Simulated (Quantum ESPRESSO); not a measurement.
# λ and ρ(T) of NbC (Fm-3m) from pw.x, ph.x and EPW, part 3 of 5

How strongly do phonons scatter the electrons of NbC (Fm-3m), and how dense must the meshes be?

Quantum ESPRESSO 7.5; DFT LDA, scalar-relativistic, plane waves, PseudoDojo 0.4.1 norm-conserving pseudopotentials.

So far. Step 3 (Ground state): The Fermi level lies at 19.27 eV and the pressure is -0.047 GPa. Step 4 (Phonons on the coarse mesh): The lowest mode off the zone centre lies at 154 cm⁻¹ and the highest of all solved modes at 652 cm⁻¹, so the solved wavevectors are stable. The acoustic modes at the centre lie within 7.7 cm⁻¹ of zero before the sum rule is imposed.

### 7. Wannier functions and couplings

Projections Nb s, d and C s, p start 10 Wannier functions; states up to 2.5 eV over the Fermi level are frozen, and the projected functions are kept without the localisation step. Hamiltonian, force constants and couplings go to real space.

File epw1.in:

```
--
 &inputepw
    prefix='x',
    outdir='./tmp',
    dvscf_dir='./save',
    elph=.true.,
    etf_mem=1,
    nbndsub=10,
    bands_skipped='exclude_bands = 1-4',
    use_ws=.true.,
    vme='wannier',
    asr_typ='crystal',
    nk1=9,
    nk2=9,
    nk3=9,
    nq1=3,
    nq2=3,
    nq3=3,
    amass(1)=92.9064,
    amass(2)=12.011,
    epwwrite=.true.,
    epwread=.false.,
    wannierize=.true.,
    num_iter=0,
    dis_win_max=59.27,
    dis_froz_max=21.768,
    proj(1)='Nb:s;d',
    proj(2)='C:s;p',
    wdata(1)='dis_num_iter = 600',
    wdata(2)='guiding_centres = .true.',
    wdata(3)='num_print_cycles = 50',
    wdata(4)='dis_mix_ratio = 0.7',
    band_plot=.true.,
    filkf='path.dat',
    filqf='path.dat',
    fsthick=100.0,
    efermi_read=.true.,
    fermi_energy=19.268,
 /
```

Started as:

```
> OMP_NUM_THREADS=1 mpirun -n 8 epw.x -nk 8 -in epw1.in > epw1.out
```

The program printed:

```text
[the first part of the log is left out]
     Number of WS vectors for phonons       81
     Number of WS vectors for electron-phonon       81
     Maximum number of cores for efficient parallelization      162
     Inside velocity step 1
     Velocity matrix elements calculated
     Writing Hamiltonian, Dynamical matrix and EP vertex in Wann rep to file
     ===================================================================
     Memory usage:  VmHWM =       570Mb
                   VmPeak =      1038Mb
     ===================================================================
     Using q-mesh file: path.dat
     WARNING: q-point weigths do not add up to 1 [loadqmesh_serial]
     Size of q point mesh for interpolation:         40
     Using k-mesh file: path.dat
     WARNING: k-point weigths do not add up to 1 [loadkmesh_para]
     Size of k point mesh for interpolation:         40
     Fermi energy coarse grid =  19.267985 eV
     ===================================================================
     Fermi energy is read from the input file: Ef =  19.268000 eV
     ===================================================================
     Skipping    4 occupied bands:
     The Fermi level will be determined with   9.00000 electrons
              ibndmin =     1  ebndmin =     5.823 eV
              ibndmax =    10  ebndmax =    36.958 eV
     Number of ep-matrix elements per pool :         3000 ~=   23.44 Kb (@ 8 bytes/ DP)
     We only need to compute       40 q-points
     ===================================================================
     Memory usage:  VmHWM =       570Mb
                   VmPeak =      1038Mb
     ===================================================================
```

It took 12 min on 8 MPI ranks of Arm Neoverse V1, shared host.

This step gave:

* r.m.s. error of the interpolated bands from 2 eV under to 1 eV over the Fermi level: 7.1 meV
* largest error in that range: 27.9 meV
* lowest interpolated frequency on the path: 0 cm⁻¹

The electronic bands at the labelled points (eV, zero at the Fermi level; # counts the bands kept):

| point | #1 | #2 | #3 | #4 | #5 | #6 | #7 | #8 |
| --- | --- | --- | --- | --- | --- | --- | --- | --- |
| K | -11.35 | -5.26 | -4.23 | -3.57 | -0.32 | 2.59 | 3.55 | 5.80 |
| 0.46 of the way | -11.23 | -5.81 | -4.64 | -4.11 | 0.11 | 2.19 | 2.35 | 4.06 |
| Γ | -13.45 | -1.38 | -1.38 | -1.38 | -0.23 | -0.23 | -0.23 | 0.38 |
| 0.45 of the way | -12.19 | -4.38 | -3.68 | -3.68 | 0.01 | 0.01 | 1.05 | 4.97 |
| L | -9.56 | -7.73 | -5.27 | -5.27 | 2.22 | 2.22 | 3.69 | 5.94 |
| 0.56 of the way | -10.66 | -6.33 | -4.58 | -4.48 | 1.39 | 1.65 | 3.35 | 6.82 |
| W | -11.24 | -4.75 | -4.44 | -4.44 | 1.58 | 1.58 | 3.39 | 5.41 |
| halfway | -11.73 | -4.49 | -4.06 | -3.31 | -0.35 | 3.04 | 3.38 | 3.89 |
| X | -12.12 | -4.34 | -3.82 | -1.30 | -1.30 | 2.10 | 3.38 | 3.38 |

The same for Wannier interpolation:

| point | #1 | #2 | #3 | #4 | #5 | #6 | #7 | #8 |
| --- | --- | --- | --- | --- | --- | --- | --- | --- |
| K | -11.35 | -5.26 | -4.23 | -3.57 | -0.32 | 2.60 | 3.59 | 6.43 |
| Γ | -13.45 | -1.38 | -1.38 | -1.38 | -0.23 | -0.23 | -0.23 | 0.38 |
| L | -9.55 | -7.74 | -5.27 | -5.27 | 2.20 | 2.20 | 3.74 | 9.29 |
| W | -11.24 | -4.76 | -4.44 | -4.44 | 1.58 | 1.58 | 3.39 | 5.49 |
| X | -12.12 | -4.34 | -3.81 | -1.30 | -1.30 | 2.10 | 3.38 | 3.38 |

The first set of electronic bands as a text plot (rows in eV, shown from -8.0 to 8.0 only):

```
    7.7 |  **                          *        **
    7.0 | *       **                 ** *      ****          ****
    6.3 |*          *                    ** ***    ***    ***
    5.7 |****                       *      *         *****
    5.0 |    ***     **           **                     *
    4.3 |       **                                        **
    3.7 |****     **   *         *       *******  ***************
    3.0 |    ****   *          **       *       **        *****
    2.3 |**   ****   ** **             * *******         *     **
    1.7 |  ***    ***  ***    *     *****     ***********
    1.0 |  ** **    ****  *  *   *** **                  *
    0.3 | *     **   ** ** ** *** ***                     **
   -0.3 |*        ***  *******   *                          *
   -1.0 |            ******  ****                            ****
   -1.7 |               *******                                *
   -2.3 |              ***    ***                            **
   -3.0 |            ***       ***                          *
   -3.7 |*        *****          ***                         ****
   -4.3 |************             *****           ***************
   -5.0 |*   **** **                *  ***********    ***
   -5.7 | *      *                   **            ***
   -6.3 |  ******                      *          *
   -7.0 |                               *      ***
   -7.7 |                                ******
         K                 Γ               L            W       X
```

The phonon branches at the labelled points (cm⁻¹):

| point | branch 1 | branch 2 | branch 3 | branch 4 | branch 5 | branch 6 |
| --- | --- | --- | --- | --- | --- | --- |
| K | 170 | 193 | 223 | 560 | 588 | 590 |
| 0.46 of the way | 124 | 208 | 216 | 567 | 598 | 631 |
| Γ | 0 | 0 | 0 | 549 | 549 | 549 |
| 0.45 of the way | 131 | 131 | 205 | 568 | 568 | 604 |
| L | 166 | 166 | 264 | 623 | 623 | 691 |
| 0.56 of the way | 162 | 201 | 237 | 588 | 603 | 634 |
| W | 153 | 219 | 219 | 563 | 563 | 616 |
| halfway | 165 | 194 | 206 | 550 | 550 | 577 |
| X | 170 | 170 | 185 | 537 | 537 | 539 |

The phonon branches as a text plot (rows in cm⁻¹):

```
    677 |                              *********
    648 |    ****                    **         ***
    619 | **********                *   ********** *******
    590 |**      ******          *******        *****     ***
    561 |***************************                 **********
    533 |                                                    ****
    504 |
    475 |
    446 |
    417 |
    389 |
    360 |
    331 |
    302 |
    273 |                                *****
    245 | ******                     ****     *****
    216 |* *********              ***              **********
    187 |**       ***            *            *****         *****
    158 |*****       **             *****************************
    130 |     ****** ***       ** **
    101 |           ******    ****
     72 |              ***    *
     43 |               ***  *
     14 |                  **
         K                 Γ               L            W       X
```

Near the Fermi level the interpolated bands miss those of pw.x by 7 meV r.m.s. and 28 meV at most, each level matched to the nearest interpolated one; the r.m.s. value is under the 60 meV set for going on.

### 8. Coupling and Tc: fine k 16×16×16, q 8×8×8, width 0.15 eV, window 0.61 eV

The couplings are interpolated to a fine mesh near the Fermi level; their sum gives α²F and λ, and the linearised gap equation gives Tc.

File a2f-1.in:

```
--
 &inputepw
    prefix='x',
    outdir='./tmp',
    dvscf_dir='./save',
    elph=.true.,
    etf_mem=1,
    nbndsub=10,
    bands_skipped='exclude_bands = 1-4',
    use_ws=.true.,
    vme='wannier',
    asr_typ='crystal',
    nk1=9,
    nk2=9,
    nk3=9,
    nq1=3,
    nq2=3,
    nq3=3,
    amass(1)=92.9064,
    amass(2)=12.011,
    epwwrite=.false.,
    epwread=.true.,
    wannierize=.false.,
    nkf1=16,
    nkf2=16,
    nkf3=16,
    nqf1=8,
    nqf2=8,
    nqf3=8,
    mp_mesh_k=.true.,
    ephwrite=.true.,
    eliashberg=.true.,
    liso=.true.,
    limag=.true.,
    tc_linear=.true.,
    tc_linear_solver='lapack',
    fsthick=0.61,
    degaussw=0.15,
    degaussq=0.5,
    nqstep=500,
    muc=0.13,
    wscut=0.3,
    nsiter=500,
    nstemp=7,
    temps=0.5 1.0 2.0 4.0 8.0 16.0 32.0,
 /
```

Started as:

```
> OMP_NUM_THREADS=1 mpirun -n 8 epw.x -nk 8 -in a2f-1.in > a2f-1.out
```

The program printed:

```text
[the first part of the log is left out]
            Electron smearing (eV) =    0.150000000000000D+00
                 Fermi window (eV) =    0.610000000000000D+00
     Finish writing .ephmat files
     ===================================================================
     Memory usage:  VmHWM =        77Mb
                   VmPeak =       553Mb
     ===================================================================
     Finish writing dos file x.dos
     Finish writing phdos files x.phdos and x.phdos_proj
     ===================================================================
     Solve isotropic Eliashberg equations
     ===================================================================
     Finish reading freq file
                  Fermi level (eV) =     1.9244736925E+01
     DOS(states/spin/eV/Unit Cell) =     3.7572089378E-01
            Electron smearing (eV) =     1.5000000000E-01
                 Fermi window (eV) =     6.1000000000E-01
     Nr irreducible k-points within the Fermi shell =        57 out of       145
           5 bands within the Fermi window
     Finish reading egnv file
     Max nr of q-points =       233
     Finish reading ikmap files
     Start reading .ephmat files
     Finish reading .ephmat files
     a2f file is not found to estimate initial gap: calculating a2f files
     Finish reading a2f file
     Electron-phonon coupling strength =    1.1440048
     Estimated Tc using McMillan expression =  27.1500 K for muc =   0.1300
     Estimated Tc using Allen-Dynes modified McMillan expression =  29.2955 K
     Estimated Tc using SISSO machine learning model =  31.1371 K
     Estimated w_log =  31.5393 meV
     Estimated BCS superconducting gap using McMillan Tc =   4.1177 meV
     WARNING WARNING WARNING
     The code may crash since tempsmax =   32.000 K is larger than McMillan Tc =    27.150 K
     Start: Solving (isotropic) linearized Eliashberg equation with solver = lapack
     For the first Temp.    0.50  K
       Total number of frequency points nsiw(     1) =   1108
       Cutoff frequency wscut =     0.3001
     Superconducting transition temp. Tc is the one which has Max. eigenvalue close to 1
      -----------------------------------------------------------------
             Temp.       Max.         nsiw     wscut    Nr. of iters
             (K)       eigenvalue    (itemp)   (eV)      to Converge
      -----------------------------------------------------------------
             0.50      5.0419749     1108      0.3001        1
             1.00      4.3498533      554      0.3002        1
             2.00      3.6610930      277      0.3005        1
             4.00      2.9771757      139      0.3021        1
             8.00      2.3007816       69      0.3010        1
            16.00      1.6342561       35      0.3075        1
            32.00      0.9888072       17      0.3032        1
      -----------------------------------------------------------------
     Finish: Solving (isotropic) linearized Eliashberg equation
```

Run time: 1.7 min. Hardware: 8 MPI ranks; 14 min of CPU time.

Numbers from this step:

```yaml
coupling_constant_lambda: 1.144
log_mean_phonon_energy_omega_log: 31.54 meV
density_of_states_at_the_fermi_level: 0.3757 states/eV a spin and cell
fermi_level_on_the_fine_mesh: 19.24 eV
```

The a2F by phonon energy; read off at these points:

phonon energy (meV), a2F and a bar:
```
      0.2       0.00 
      2.5       0.00 
      5.5       0.00 
      7.7       0.00 
     10.0       0.01 
     13.0       0.02 
     15.3       0.09 ##
     17.5       0.35 #######
     18.3       1.34 ###########################
     20.5       0.51 ##########
     22.8       0.53 ###########
     25.1       1.10 ######################
     25.8       0.68 ##############
     28.1       0.42 #########
     30.3       0.25 #####
     33.4       0.01 
     35.6       0.00 
     37.9       0.00 
     40.9       0.00 
     43.2       0.00 
     45.4       0.00 
     48.4       0.00 
     50.7       0.00 
     53.0       0.00 
     56.0       0.00 
     58.2       0.00 
     60.5       0.00 
     63.5       0.00 
     65.8       0.01 
     68.0       0.74 ###############
     68.8       1.23 #########################
     71.0       1.48 ##############################
     73.3       0.87 ##################
     75.6       1.27 ##########################
     76.3       0.77 ################
     78.6       0.81 ################
     80.8       0.00 
     83.9       0.00 
     86.1       0.01 
     88.4       0.00 
     91.4       0.00 
     93.7       0.00
```

λ = 1.14 and ħω_log = 31.5 meV. The eigenvalue passes 1 near 32 K.

### 9. Resistivity: fine k 20×20×20, q 10×10×10, adaptive width, window 0.32 eV

The Boltzmann equation is solved by iteration on a fine mesh; only states within the window around the Fermi level enter.

File bte-1.in:

```
--
 &inputepw
    prefix='x',
    outdir='./tmp',
    dvscf_dir='./save',
    elph=.true.,
    etf_mem=1,
    nbndsub=10,
    bands_skipped='exclude_bands = 1-4',
    use_ws=.true.,
    vme='wannier',
    asr_typ='crystal',
    nk1=9,
    nk2=9,
    nk3=9,
    nq1=3,
    nq2=3,
    nq3=3,
    amass(1)=92.9064,
    amass(2)=12.011,
    epwwrite=.false.,
    epwread=.true.,
    wannierize=.false.,
    nkf1=20,
    nkf2=20,
    nkf3=20,
    nqf1=10,
    nqf2=10,
    nqf3=10,
    mp_mesh_k=.true.,
    scattering=.true.,
    iterative_bte=.true.,
    epmatkqread=.false.,
    assume_metal=.true.,
    int_mob=.false.,
    carrier=.false.,
    ngaussw=-99,
    mob_maxiter=200,
    broyden_beta=0.7,
    fsthick=0.32,
    degaussw=0.0,
    nstemp=6,
    temps=150 200 273 300 400 500,
    restart=.false.,
    selecqread=.false.,
 /
```

Started as:

```
> OMP_NUM_THREADS=1 mpirun -n 8 epw.x -nk 8 -in bte-1.in > bte-1.out
```

The program printed:

```text
[the first part of the log is left out]
     =============================================================================================
     Start solving iterative Boltzmann Transport Equation
     =============================================================================================
     Iteration number:         1
     =============================================================================================
       Temp     Fermi        DOS        Population SR                 Conductivity
        [K]      [eV]    [states/Ry] [carriers per cell]               [Ohm.cm]^-1
     =============================================================================================
      150.000  19.2942   0.51925E+01  -0.26552E-15    0.545436E+05   -0.202271E-12    0.907752E-13
                                       0.39968E-14   -0.149460E-12    0.545436E+05    0.234153E-13
                                       0.11995E-14    0.110775E-12    0.139569E-12    0.545436E+05
      200.000  19.2950   0.24352E+01  -0.22574E-15    0.451577E+05   -0.189643E-12    0.141567E-12
                                       0.26645E-14   -0.202656E-12    0.451577E+05    0.342619E-14
                                       0.33122E-15    0.120887E-12    0.104070E-12    0.451577E+05
      273.000  19.2952   0.20173E+01  -0.16302E-15    0.378446E+05   -0.144036E-12    0.106047E-12
                                      -0.15543E-14   -0.196479E-12    0.378446E+05   -0.729628E-13
                                       0.28051E-14    0.717619E-13    0.310483E-13    0.378446E+05
      300.000  19.2950   0.25219E+01  -0.36611E-15    0.358633E+05   -0.170008E-12    0.675147E-13
                                       0.88818E-15   -0.204601E-12    0.358633E+05   -0.267930E-13
                                       0.81614E-15    0.672426E-13    0.633541E-14    0.358633E+05
      400.000  19.2931   0.12610E+02  -0.31503E-15    0.298801E+05   -0.767525E-13    0.897193E-13
                                      -0.66613E-15   -0.129129E-12    0.298801E+05   -0.381935E-13
                                       0.84168E-15    0.733932E-13    0.499676E-13    0.298801E+05
      500.000  19.2903   0.22881E+02  -0.62651E-16    0.253667E+05   -0.647981E-13    0.489653E-13
                                      -0.55511E-15   -0.845513E-13    0.253667E+05   -0.186579E-12
                                       0.79697E-16    0.478769E-13    0.207633E-13    0.253667E+05
                                                      0.545436E+05    Max error
     [...]
     Iteration number:        16
     =============================================================================================
       Temp     Fermi        DOS        Population SR                 Conductivity
        [K]      [eV]    [states/Ry] [carriers per cell]               [Ohm.cm]^-1
     =============================================================================================
      150.000  19.2942   0.51925E+01  -0.26722E-15    0.569030E+05   -0.202501E-12    0.108298E-12
                                      -0.31086E-14   -0.173636E-12    0.569030E+05   -0.139570E-12
                                      -0.27981E-14    0.780262E-13    0.708419E-13    0.569030E+05
      200.000  19.2950   0.24352E+01  -0.22744E-15    0.473490E+05   -0.224702E-12    0.112893E-12
                                       0.44409E-15   -0.220899E-12    0.473490E+05    0.462440E-13
                                      -0.27783E-14    0.134322E-12    0.309554E-12    0.473490E+05
      273.000  19.2952   0.20173E+01  -0.16458E-15    0.398682E+05   -0.179575E-12    0.725044E-13
                                       0.88818E-15   -0.178935E-12    0.398682E+05    0.284776E-13
                                      -0.74842E-15    0.719602E-13   -0.100975E-12    0.398682E+05
      300.000  19.2950   0.25219E+01  -0.14556E-15    0.378234E+05   -0.153545E-12    0.102933E-12
                                       0.00000E+00   -0.153012E-12    0.378234E+05    0.320544E-12
                                      -0.16271E-14    0.504172E-13    0.108985E-12    0.378234E+05
      400.000  19.2931   0.12610E+02  -0.94223E-16    0.315971E+05   -0.952763E-13    0.208608E-13
                                      -0.66613E-15   -0.926552E-13    0.315971E+05    0.290242E-12
                                       0.10631E-14    0.107389E-12    0.877983E-13    0.315971E+05
      500.000  19.2903   0.22881E+02  -0.63686E-16    0.268579E+05   -0.630980E-13    0.284950E-13
                                       0.33307E-15   -0.795474E-13    0.268579E+05    0.732420E-13
                                      -0.25389E-15    0.132572E-13    0.547391E-13    0.268579E+05
                                                      0.536333E-06    Max error
```

Elapsed: 2.7 min, on 8 MPI ranks; 21 min of CPU time.

Numbers from this step:

```
iterations           : 16
resistivity at 300 K : 26.44 μΩ cm
```

Resistivity, by row:

| T (K) | rho_xx (μΩ cm) | rho_yy | rho_zz | relaxation-time approximation, mean of the axes (μΩ cm) |
| --- | --- | --- | --- | --- |
| 150 | 17.57 | 17.57 | 17.57 | 14.66 |
| 200 | 21.12 | 21.12 | 21.12 | 17.46 |
| 273 | 25.08 | 25.08 | 25.08 | 20.65 |
| 300 | 26.44 | 26.44 | 26.44 | 21.77 |
| 400 | 31.65 | 31.65 | 31.65 | 26.09 |
| 500 | 37.23 | 37.23 | 37.23 | 30.75 |

ρ(300 K) = 26.4 μΩ cm; the relaxation-time start gave 21.8. One mesh does not show convergence. The largest adaptive width printed is 0.38 eV, against a window of 0.32 eV outside which no state is counted.

(Continued in part 4 of 5.)

[The logs of pw.x and epw.x are selected lines.]

[Logs are printed without paths, hosts, clocks, repeated set-up lines and the standing remarks that a program may print on its own settings, such as how far it seeks lower states.]

[Hosts, paths, dates, database ids (printed as entryN), source tags and the programs' standing remarks are cut or masked in the printed files.]
